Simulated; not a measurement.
Records of electronic-structure calculations.

```cif
data_nbsi2
_symmetry_space_group_name_H-M 'P6_222'
_symmetry_Int_Tables_number 180
_cell_length_a 4.8190
_cell_length_b 4.8190
_cell_length_c 6.5920
_cell_angle_alpha 90.000
_cell_angle_beta 90.000
_cell_angle_gamma 120.000
_cell_volume 132.58
loop_
_atom_site_label
_atom_site_type_symbol
_atom_site_symmetry_multiplicity
_atom_site_Wyckoff_symbol
_atom_site_fract_x
_atom_site_fract_y
_atom_site_fract_z
_atom_site_occupancy
Nb1 Nb 3 d 0.00000 0.50000 0.16667 1
Si1 Si 6 j 0.31980 0.15990 0.16667 1
_calc_subject 'NbSi2: spectral function in the small cell's zone'
_calc_method 'DFT, PBE, plane-wave PAW, default files, scalar-relativistic (and 1 further level or step)'
_calc_program 'unnamed code'
_calc_settings_of_one_run 'cutoff 420 eV, 12×12×6 k-mesh, Fermi-Dirac occupations, smearing width 0.05 eV, photon energies (21.2, 40.8, 1486.7, 8047.8, 9251.7) eV, gaussian fwhm 0.1 eV, lorentzian fwhm at zero 0.1 eV, sample temperature 300 K, light unpolarised, analyser angle 54.7 deg from the beam (unpolarised) or the polarisation (linear), emission gaussian fwhm 0.3 eV, DOS k mesh 12×12×8, DOS method tetrahedron, spectral half width 0.15 eV, supercell matrix ([2, 1, 0], [-1, 1, 0], [0, 0, 1]), primitive lattice ([2.4095, -1.391125, 0.0], [-0.0, 2.782251, 0.0], [0.0, 0.0, 6.592]) Å, paw'
_calc_cost '2 runs, 16 s in all on 4 threads of AMD EPYC 9R45, shared host (the runs of this entry)'
_calc_least_gap_of_the_main_run_on_its_meshes_and_path 'under 0.05 eV or none'
_calc_weight_of_the_stored_levels_near_the_edges_6_ev_each_way_at_most_held_by_levels_of_under_half_a_state '73 %, in 19.4 levels a point'
_calc_strongest_listed_peak_within_13_ev_of_the_zero_at_1486p7_ev '1.9 eV binding, mostly Nb 4d'
_calc_strongest_listed_peak_within_13_ev_of_the_zero_at_21p2_ev '1.9 eV binding, mostly Nb 4d'
_calc_nb_4d_centre_of_the_filled_part '-3.03 eV (4.6 states an atom)'
```

[Logs are printed without paths, hosts, clocks, repeated set-up lines and the standing remarks that a program may print on its own settings, such as how far it seeks lower states.]

[Hosts, paths, dates, database ids (printed as entryN), source tags and the programs' standing remarks are cut or masked in the printed files.]

[Maps of the electrostatic potential energy from the program leave out the sawtooth potential of an applied field or a dipole correction, so their vacuum need not be flat; work functions include it.]
